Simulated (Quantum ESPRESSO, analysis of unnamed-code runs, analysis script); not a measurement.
Entries from a set of simulations; values are calculated unless marked as measured.

**In_Al in AlN (P6_3mc): levels and formation energies (Quantum ESPRESSO)**

The cell holds 72 atoms: 35 Al, 36 N and 1 In. Its edges and angles: a = 9.345 Å, b = 9.345 Å, c = 9.978 Å, α = 90.0°, β = 90.0°, γ = 120.0°. It derives from AlN (space group P6_3mc). Nearest the centre at fractional (0.444, 0.556, 0.500): In34 at 0.01 Å, N35 at 2.07 Å, N43 at 2.08 Å, N11 at 2.08 Å, N40 at 2.12 Å, N36 at 3.07 Å, Al33 at 3.13 Å, Al41 at 3.13 Å. The cell carries charge +1.

- method: Quantum ESPRESSO plane-wave DFT, PBEsol, GBRV 1.5 PBEsol potentials; relaxation of all atoms of a defect supercell at fixed charge in a uniform background (and 2 further levels or steps)
- program: Quantum ESPRESSO 7.5 and analysis script
- settings of one run: k points one point (1/4, 1/4, 1/4), cutoff 544.228 eV, 153 bands, valence Al: 3.0, In: 13.0, N: 5.0 e, potential kinds Al: us, In: us, N: us, pp set GBRV 1.5 PBEsol, ecut scale 0.9, cell from relaxed with Quantum ESPRESSO at this level in an earlier run
- cost: 3 runs, 42 min in all on 4 MPI ranks of Arm Neoverse V1, shared host (the runs of this entry)
- notes: The cell carries charge +1 in a uniform background. The program’s warnings: the system is metallic, specify occupations. Of the steps between neighbouring charges, (+1/0) (-0.32 eV) and (0/−1) (4.87 eV) lie outside the gap. Where such a step puts a carrier into a host band, it costs more at these k-points than at the band edge (no band-filling term is applied), and its value means little; where the carrier stays bound, the too small gap or a large relaxation puts the step outside. What this leaves open: one k-point off the zone centre stands for the whole zone; PBEsol makes the gap too small and tends to spread out bound carriers; spin–orbit coupling, which can matter with heavy atoms, is left out.
- gap of the host: 4.08 eV
- formation energy at charge 0, Fermi level at the valence top, the exchanged atoms from their elements: 3.49 eV

With Quantum ESPRESSO, In_Al has no stable level inside the gap between charges −1 and +1 (the lowest state changes at (+1/0) -0.32 and (0/−1) 4.87 eV), in a gap of 4.08 eV. The largest correction, 0.364 eV at charge +1, is 0.261 eV from the point charge and 0.103 eV from the shift.

[Hosts, paths, dates, database ids (printed as entryN), source tags and the programs' standing remarks are cut or masked in the printed files.]
